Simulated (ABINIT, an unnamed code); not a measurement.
# A GW run on CaCd2P2 (P-3m1) in ABINIT, with inputs changed

A base run on CaCd2P2 (P-3m1), then changed inputs.

Main program and level: ABINIT 10.8.3; LDA and many-body steps on it, plane waves.

## Step 1: The structure

Symmetry: P-3m1, No. 164, trigonal system. The conventional cell has a = 4.277 Å, b = 4.277 Å, c = 7.031 Å, α = 90.00°, β = 90.00°, γ = 120.00°. Nearest to Ca lie 6 P at 2.99 Å. Nearest to Cd lie 4 P at 2.62 to 2.79 Å. Nearest to P lie 4 Cd at 2.62 to 2.79 Å and 3 Ca at 2.99 Å. Farther neighbours are not listed.

The cell and positions come from the Crystallography Open Database and are kept as given unless a step says otherwise.

## Step 2: Screening, 3×3×2 mesh, 165 bands, screening to 141.5 eV

This step: ABINIT 10.8.3; RPA screening on LDA, plane waves, norm-conserving pseudopotentials.

The RPA dielectric matrix is built and inverted for each q.

File run.abi:

```
acell 3*1.0 Angstrom
rprim 
  4.277000000008 -0.000000000002 0.000000000000
  -2.138500000002 3.703990651994 0.000000000000
  0.000000000000 0.000000000000 7.031000000000
ntypat 3
znucl 20 48 15
natom 5
typat 1 2 2 3 3
xred 
  0.000000000000 0.000000000000 0.000000000000
  0.333333333333 0.666666666667 0.636900000000
  0.666666666667 0.333333333333 0.363100000000
  0.333333333333 0.666666666667 0.240500000000
  0.666666666667 0.333333333333 0.759500000000
pp_dirpath "pseudos"
pseudos "Ca.upf, Cd.upf, P.upf"
ecut 47
ngkpt 3 3 2
nshiftk 1
shiftk 0 0 0
kptopt 1
chksymbreak 0
istwfk *1
occopt 1
irdwfk 1
optdriver 3
nband 165
ecuteps 5.2
inclvkb 2
awtr 1
symchi 1
indata_prefix "in"
outdata_prefix "out"
tmpdata_prefix "tmp"
```

Run with:

```bash
OMP_NUM_THREADS=1 mpirun -n 8 abinit run.abi > log
```

The log of the run:

```text
.Version 10.8.3 of ABINIT. v10.8.2 released Aug 2026.

 Symmetries : space group P-3 m 1 (#164); Bravais hP (primitive hexag.)
[... echo of the input left out ...]
== DATASET  1 ==================================================================
-   mpi_nproc: 8, omp_nthreads: 1 (-1 if OMP is not activated)

--- !DatasetInfo
iteration_state: {dtset: 1, }
dimensions: {natom: 5, nkpt: 6, mband: 165, nsppol: 1, nspinor: 1, nspden: 1, mpw: 11634, }
cutoff_energies: {ecut:  47.0, pawecutdg:  -1.0, }
electrons: {nelect:   6.00000000E+01, charge:   0.00000000E+00, occopt:   1.00000000E+00, tsmear:   1.00000000E-02, }

 SCREENING: Calculation of the susceptibility and dielectric matrices

 Based on a program developped by R.W. Godby, V. Olevano, G. Onida, and L. Reining.
 Incorporated in ABINIT by V. Olevano, G.-M. Rignanese, and M. Torrent.
.Using double precision arithmetic ; gwpc =  8

[... cell and pseudopotentials left out ...]
--------------------------------------------------------------------------------

 ==== K-mesh for the wavefunctions ====
 Number of points in the irreducible wedge :     6
[... list of points left out ...]
 Together with 12 symmetry operations and time-reversal symmetry
 yields    18 points in the full Brillouin Zone.

 ==== Q-mesh for the screening function ====
 Number of points in the irreducible wedge :     6
[... list of points left out ...]
 Together with 12 symmetry operations and time-reversal symmetry
 yields    18 points in the full Brillouin Zone.

 setmesh: FFT mesh size selected  =    30x   30x   60
          total number of points  =        54000

 vcoul_init : cutoff-mode = AUXILIARY_FUNCTION
 q-points for optical limit:   1
     1)      0.000010    0.000020    0.000030

- screening: taking advantage of time-reversal symmetry
- Maximum band index for partially occupied states nbvw = 30
- Remaining bands to be divided among processors   nbcw = 135
- Number of bands treated by each node ~16

 Number of electrons calculated from density =   60.0000; Expected =   60.0000
 average of density, n =  0.079823
 r_s =    1.4408
 omega_plasma =   27.2533 [eV]

 calculating chi0 at frequencies [eV] :
  1    0.000000E+00    0.000000E+00
  2    0.000000E+00    2.725334E+01

--------------------------------------------------------------------------------
  q-point number  1        q = ( 0.000000, 0.000000, 0.000000) [r.l.u.]
--------------------------------------------------------------------------------
[... chi0 elements left out ...]
 For q-point:  0.000010 0.000020 0.000030
  dielectric constant =  50.4308
  dielectric constant without local fields =  54.3437

  Average fulfillment of the sum rule on Im[epsilon] for q-point    1 :     56.89  [%]
[... wings left out ...]
  q-point number  2        q = ( 0.333333, 0.000000, 0.000000) [r.l.u.]
--------------------------------------------------------------------------------
[... chi0 elements left out ...]
  Average fulfillment of the sum rule on Im[epsilon] for q-point    2 :     61.16  [%]

 [... 4 further q-points ...]
```

The job ended after 58 s (8 MPI ranks of Arm Neoverse V2, shared host; peak memory 3.4 GiB; 7.8 min of CPU time).

This step gave:

```
ε∞ with local fields, on this mesh, along the program's q direction : 50.43
the same without local fields                                       : 54.34
plasma frequency                                                    : 27.25 eV
plane waves in the screening matrix                                 : 391
```

Local fields lower ε∞ by 7 %. On a Γ-centred mesh this coarse the value itself is usually too large, while a short band sum pulls it down.

## Step 3: Base

The self-energy is evaluated for the states that the input lists, and the levels follow from it, in one-shot runs by the linearised quasiparticle equation.

This step: G0W0 on LDA, plane waves, norm-conserving pseudopotentials.

Changes to run.abi since step 2:

```diff
@@ -26,8 +26,15 @@
 irdwfk 1
-optdriver 3
+optdriver 4
 nband 165
+gwcalctyp 0
+ecutsigx 47
+symsigma 1
+nkptgw 1
+kptgw 
+  0.0000000000 0.0000000000 0.0000000000
+bdgw 
+  29 32
 ecuteps 5.2
-inclvkb 2
-awtr 1
-symchi 1
+irdscr 1
+ppmodel 1
 indata_prefix "in"
```

The log of the run:

```text
.Version 10.8.3 of ABINIT. v10.8.2 released Aug 2026.

 Symmetries : space group P-3 m 1 (#164); Bravais hP (primitive hexag.)
[... echo of the input left out ...]
== DATASET  1 ==================================================================
-   mpi_nproc: 8, omp_nthreads: 1 (-1 if OMP is not activated)

--- !DatasetInfo
iteration_state: {dtset: 1, }
dimensions: {natom: 5, nkpt: 6, mband: 165, nsppol: 1, nspinor: 1, nspden: 1, mpw: 11634, }
cutoff_energies: {ecut:  47.0, pawecutdg:  -1.0, }
electrons: {nelect:   6.00000000E+01, charge:   0.00000000E+00, occopt:   1.00000000E+00, tsmear:   1.00000000E-02, }

 SIGMA: Calculation of the GW corrections

 Based on a program developped by R.W. Godby, V. Olevano, G. Onida, and L. Reining.
 Incorporated in ABINIT by V. Olevano, G.-M. Rignanese, and M. Torrent.
.Using double precision arithmetic ; gwpc =  8

[... cell and pseudopotentials left out ...]
--------------------------------------------------------------------------------

 ==== K-mesh for the wavefunctions ====
 Number of points in the irreducible wedge :     6
[... list of points left out ...]
 Together with 12 symmetry operations and time-reversal symmetry
 yields    18 points in the full Brillouin Zone.

 ==== Q-mesh for screening function ====
 Number of points in the irreducible wedge :     6
[... list of points left out ...]
 Together with 12 symmetry operations and time-reversal symmetry
 yields    18 points in the full Brillouin Zone.

 vcoul_init : cutoff-mode = AUXILIARY_FUNCTION
 q-points for optical limit:   1
     1)      0.000010    0.000020    0.000030
 setmesh: FFT mesh size selected  =    45x   45x   81
          total number of points  =       164025

 Number of electrons calculated from density =   60.0000; Expected =   60.0000
 average of density, n =  0.079823
 r_s =    1.4408
 omega_plasma =   27.2533 [eV]

 === KS Band Gaps ===
  >>>> For spin  1
   Minimum direct gap =   0.6845 [eV], located at k-point      :   0.0000  0.0000  0.0000
   Fundamental gap    =   0.6845 [eV], Top of valence bands at :   0.0000  0.0000  0.0000
                                       Bottom of conduction at :   0.0000  0.0000  0.0000
 SIGMA fundamental parameters:
 PLASMON POLE MODEL  1
 number of plane-waves for SigmaX                11585
 number of plane-waves for SigmaC and W            391
 number of plane-waves for wavefunctions         11585
 number of bands                                   165
 number of independent spin polarizations            1
 number of spinorial components                      1
 number of k-points in IBZ                           6
 number of q-points in IBZ                           6
 number of symmetry operations                      12
 number of k-points in BZ                           18
 number of q-points in BZ                           18
 number of frequencies for dSigma/dE                 9
 frequency step for dSigma/dE [eV]                0.25
 number of omega for Sigma on real axis              0
 max omega for Sigma on real axis  [eV]           0.00
 zcut for avoiding poles [eV]                     0.10

 EPSILON^-1 parameters (SCR file):
 dimension of the eps^-1 matrix on file            391
 dimension of the eps^-1 matrix used               391
 number of plane-waves for wavefunctions         11585
 number of bands                                   165
 number of q-points in IBZ                           6
 number of frequencies                               2
 number of real frequencies                          1
 number of imag frequencies                          1

 matrix elements of self-energy operator (all in [eV])

 Perturbative Calculation

--- !SelfEnergy_ee
iteration_state: {dtset: 1, }
kpoint     : [   0.000,    0.000,    0.000, ]
spin       : 1
KS_gap     :    0.685
QP_gap     :    1.385
Delta_QP_KS:    0.701
data: !SigmaeeData |
     Band     E0 <VxcDFT>   SigX SigC(E0)      Z dSigC/dE  Sig(E)    E-E0       E
       29   6.895 -13.235 -15.046   1.439   0.779  -0.283 -13.525  -0.289   6.606
       30   6.895 -13.235 -15.046   1.439   0.779  -0.283 -13.525  -0.289   6.606
       31   7.580 -11.052  -6.623  -3.910   0.794  -0.260 -10.641   0.411   7.991
       32   7.875 -12.604  -8.191  -3.658   0.794  -0.260 -12.004   0.600   8.476

== END DATASET(S) ==============================================================
================================================================================

 -outvars: echo values of variables after computation  --------
           etotal      0.0000000000E+00
            nband         165
             nkpt           6
          spgroup         164
 [... the other variables as echoed above ...]

 Calculation completed.
```

Wall time 7.2 s (8 MPI ranks); peak memory 2.2 GiB.

This step gave:

| Quantity | Value |
| --- | --- |
| G0W0 gap on the points computed | 1.385 eV |
| starting gap on the mesh | 0.6846 eV |
| k of the valence top | 0, 0, 0 |
| k of the conduction bottom | 0, 0, 0 |
| Z at the valence top | 0.779 |
| Z at the conduction bottom | 0.794 |
| least direct G0W0 gap on the computed points | 1.385 eV |

The gap on the mesh goes from 0.68 eV to 1.38 eV, a correction of +0.70 eV.

## Step 4: Exchange cutoff

Changes to run.abi since step 3:

```diff
@@ -29,3 +29,3 @@
 gwcalctyp 0
-ecutsigx 47
+ecutsigx 7
 symsigma 1
```

The log of the run:

```text
.Version 10.8.3 of ABINIT. v10.8.2 released Aug 2026.

 Symmetries : space group P-3 m 1 (#164); Bravais hP (primitive hexag.)
[... echo of the input left out ...]
== DATASET  1 ==================================================================
-   mpi_nproc: 8, omp_nthreads: 1 (-1 if OMP is not activated)

--- !DatasetInfo
iteration_state: {dtset: 1, }
dimensions: {natom: 5, nkpt: 6, mband: 165, nsppol: 1, nspinor: 1, nspden: 1, mpw: 11634, }
cutoff_energies: {ecut:  47.0, pawecutdg:  -1.0, }
electrons: {nelect:   6.00000000E+01, charge:   0.00000000E+00, occopt:   1.00000000E+00, tsmear:   1.00000000E-02, }

 SIGMA: Calculation of the GW corrections

 Based on a program developped by R.W. Godby, V. Olevano, G. Onida, and L. Reining.
 Incorporated in ABINIT by V. Olevano, G.-M. Rignanese, and M. Torrent.
.Using double precision arithmetic ; gwpc =  8

[... cell and pseudopotentials left out ...]
--------------------------------------------------------------------------------

 ==== K-mesh for the wavefunctions ====
 Number of points in the irreducible wedge :     6
[... list of points left out ...]
 Together with 12 symmetry operations and time-reversal symmetry
 yields    18 points in the full Brillouin Zone.

 ==== Q-mesh for screening function ====
 Number of points in the irreducible wedge :     6
[... list of points left out ...]
 Together with 12 symmetry operations and time-reversal symmetry
 yields    18 points in the full Brillouin Zone.

 vcoul_init : cutoff-mode = AUXILIARY_FUNCTION
 q-points for optical limit:   1
     1)      0.000010    0.000020    0.000030
 setmesh: FFT mesh size selected  =    30x   30x   60
          total number of points  =        54000

 Number of electrons calculated from density =   60.0000; Expected =   60.0000
[...]
number of k-points in IBZ                           6
 number of q-points in IBZ                           6
 number of symmetry operations                      12
 number of k-points in BZ                           18
 number of q-points in BZ                           18
 number of frequencies for dSigma/dE                 9
 frequency step for dSigma/dE [eV]                0.25
 number of omega for Sigma on real axis              0
 max omega for Sigma on real axis  [eV]           0.00
 zcut for avoiding poles [eV]                     0.10

 EPSILON^-1 parameters (SCR file):
 dimension of the eps^-1 matrix on file            391
 dimension of the eps^-1 matrix used               391
 number of plane-waves for wavefunctions         11585
 number of bands                                   165
 number of q-points in IBZ                           6
 number of frequencies                               2
 number of real frequencies                          1
 number of imag frequencies                          1

 matrix elements of self-energy operator (all in [eV])

 Perturbative Calculation

--- !SelfEnergy_ee
iteration_state: {dtset: 1, }
kpoint     : [   0.000,    0.000,    0.000, ]
spin       : 1
KS_gap     :    0.685
QP_gap     :    1.197
Delta_QP_KS:    0.512
data: !SigmaeeData |
     Band     E0 <VxcDFT>   SigX SigC(E0)      Z dSigC/dE  Sig(E)    E-E0       E
       29   6.895 -13.235 -14.578   1.439   0.779  -0.283 -13.160   0.076   6.971
       30   6.895 -13.235 -14.578   1.439   0.779  -0.283 -13.160   0.076   6.971
       31   7.580 -11.052  -6.401  -3.910   0.794  -0.260 -10.464   0.588   8.168
       32   7.875 -12.604  -7.581  -3.658   0.794  -0.260 -11.520   1.084   8.960

== END DATASET(S) ==============================================================
================================================================================

 -outvars: echo values of variables after computation  --------
           etotal      0.0000000000E+00
            nband         165
             nkpt           6
          spgroup         164
 [... the other variables as echoed above ...]

 Calculation completed.
```

The job ended after 7 s (8 MPI ranks; peak memory 2 GiB; 55 s of CPU time).

This step gave:

```
G0W0 gap on the points computed              : 1.197 eV
starting gap on the mesh                     : 0.6846 eV
k of the valence top                         : 0, 0, 0
k of the conduction bottom                   : 0, 0, 0
Z at the valence top                         : 0.779
Z at the conduction bottom                   : 0.794
least direct G0W0 gap on the computed points : 1.197 eV
```

## Step 5: Exchange cutoff of one hartree

Changes to run.abi since step 4:

```diff
@@ -29,3 +29,3 @@
 gwcalctyp 0
-ecutsigx 7
+ecutsigx 1
 symsigma 1
```

The log of the run:

```text
.Version 10.8.3 of ABINIT. v10.8.2 released Aug 2026.

 Symmetries : space group P-3 m 1 (#164); Bravais hP (primitive hexag.)
[... echo of the input left out ...]
== DATASET  1 ==================================================================
-   mpi_nproc: 8, omp_nthreads: 1 (-1 if OMP is not activated)

--- !DatasetInfo
iteration_state: {dtset: 1, }
dimensions: {natom: 5, nkpt: 6, mband: 165, nsppol: 1, nspinor: 1, nspden: 1, mpw: 11634, }
cutoff_energies: {ecut:  47.0, pawecutdg:  -1.0, }
electrons: {nelect:   6.00000000E+01, charge:   0.00000000E+00, occopt:   1.00000000E+00, tsmear:   1.00000000E-02, }

 SIGMA: Calculation of the GW corrections

 Based on a program developped by R.W. Godby, V. Olevano, G. Onida, and L. Reining.
 Incorporated in ABINIT by V. Olevano, G.-M. Rignanese, and M. Torrent.
.Using double precision arithmetic ; gwpc =  8

[... cell and pseudopotentials left out ...]
--------------------------------------------------------------------------------

 ==== K-mesh for the wavefunctions ====
 Number of points in the irreducible wedge :     6
[... list of points left out ...]
 Together with 12 symmetry operations and time-reversal symmetry
 yields    18 points in the full Brillouin Zone.

 ==== Q-mesh for screening function ====
 Number of points in the irreducible wedge :     6
[... list of points left out ...]
 Together with 12 symmetry operations and time-reversal symmetry
 yields    18 points in the full Brillouin Zone.

 vcoul_init : cutoff-mode = AUXILIARY_FUNCTION
 q-points for optical limit:   1
     1)      0.000010    0.000020    0.000030
 setmesh: FFT mesh size selected  =    25x   25x   48
          total number of points  =        30000

 Number of electrons calculated from density =   60.0000; Expected =   60.0000
[...]
number of k-points in IBZ                           6
 number of q-points in IBZ                           6
 number of symmetry operations                      12
 number of k-points in BZ                           18
 number of q-points in BZ                           18
 number of frequencies for dSigma/dE                 9
 frequency step for dSigma/dE [eV]                0.25
 number of omega for Sigma on real axis              0
 max omega for Sigma on real axis  [eV]           0.00
 zcut for avoiding poles [eV]                     0.10

 EPSILON^-1 parameters (SCR file):
 dimension of the eps^-1 matrix on file            391
 dimension of the eps^-1 matrix used                35
 number of plane-waves for wavefunctions         11585
 number of bands                                   165
 number of q-points in IBZ                           6
 number of frequencies                               2
 number of real frequencies                          1
 number of imag frequencies                          1

 matrix elements of self-energy operator (all in [eV])

 Perturbative Calculation

--- !SelfEnergy_ee
iteration_state: {dtset: 1, }
kpoint     : [   0.000,    0.000,    0.000, ]
spin       : 1
KS_gap     :    0.685
QP_gap     :    0.460
Delta_QP_KS:   -0.225
data: !SigmaeeData |
     Band     E0 <VxcDFT>   SigX SigC(E0)      Z dSigC/dE  Sig(E)    E-E0       E
       29   6.895 -13.235 -11.792   1.898   0.800  -0.250 -10.562   2.673   9.568
       30   6.895 -13.235 -11.792   1.898   0.800  -0.250 -10.562   2.673   9.568
       31   7.580 -11.052  -4.396  -3.630   0.809  -0.236  -8.604   2.448  10.028
       32   7.875 -12.604  -4.978  -3.386   0.808  -0.238  -9.178   3.426  11.302

== END DATASET(S) ==============================================================
================================================================================

 -outvars: echo values of variables after computation  --------
           etotal      0.0000000000E+00
            nband         165
             nkpt           6
          spgroup         164
 [... the other variables as echoed above ...]

 Calculation completed.
```

It took 3.8 s on 8 MPI ranks; peak memory 0.89 GiB; 30 s of CPU time.

The run ended normally, though the input holds a fault or crude settings.

The fault put into this input: exchange cutoff of one hartree. It printed a gap of 0.46 eV, an artefact of the input.

## Step 6: The runs together

Times are wall times on 8 MPI ranks of Arm Neoverse V2, shared host, good to a factor of about two. A run's time includes the screening step that it read.

```csv
run,mesh,bands,screening cutoff (eV),DFT gap (eV),gap on the mesh (eV),direct (eV),ε∞ used,time
base,3×3×2,165,141.5,0.685,1.385,1.385,50.43,66 s
exchange cutoff,3×3×2,165,141.5,0.685,1.197,1.197,50.43,65 s
```

## Step 7: Summary of results

| Item | Value |
| --- | --- |
| base | 1.385 eV |
| exchange cutoff | 1.197 eV |
| known limits | not at the basis limit; mesh may overstate the screening; no spin-orbit coupling; coarse k mesh |

In words: Exchange cutoff: −0.188 eV against base (keys changed: ecutsigx). Bands and cutoff are finite, so the gap is not at the basis limit. The miss can reach some tenths of an eV and take either sign; the mesh is an error of its own. In the G0W0 runs levels were corrected at 1 k point alone, so a gap called «on the mesh» is the least over those, and an edge elsewhere would be missed. The 3×3×2 mesh is coarse for this cell, which bears on the long-range parts of exchange and screening. For the LDA start: The RPA ε∞ on this mesh reaches over 25; with a narrow direct gap a coarse mesh can overstate it, and the correction is then too small. The many-body steps are scalar-relativistic: spin-orbit coupling is not in them.

[Paths, hosts, dates, memory and timing lines, banners, echoed tables and standing remarks are left out of the program output.]

[Logs are printed without paths, hosts, clocks, repeated set-up lines and the standing remarks that a program may print on its own settings, such as how far it seeks lower states.]

[Runs of the session that timed out or met a known fault of the program may be left out.]

[Hosts, paths, dates, database ids (printed as entryN), source tags and the programs' standing remarks are cut or masked in the printed files.]

[G0W0 gaps are taken among the corrected bands and points alone; a level outside them can change the order at an edge.]

[Where the unnamed code stands beside ABINIT at settings called matched, ABINIT's density can come from a denser mesh and the files from another edition; pairs whose starting gaps differed by over 0.03 eV were left out, so agreement reads better than it is.]
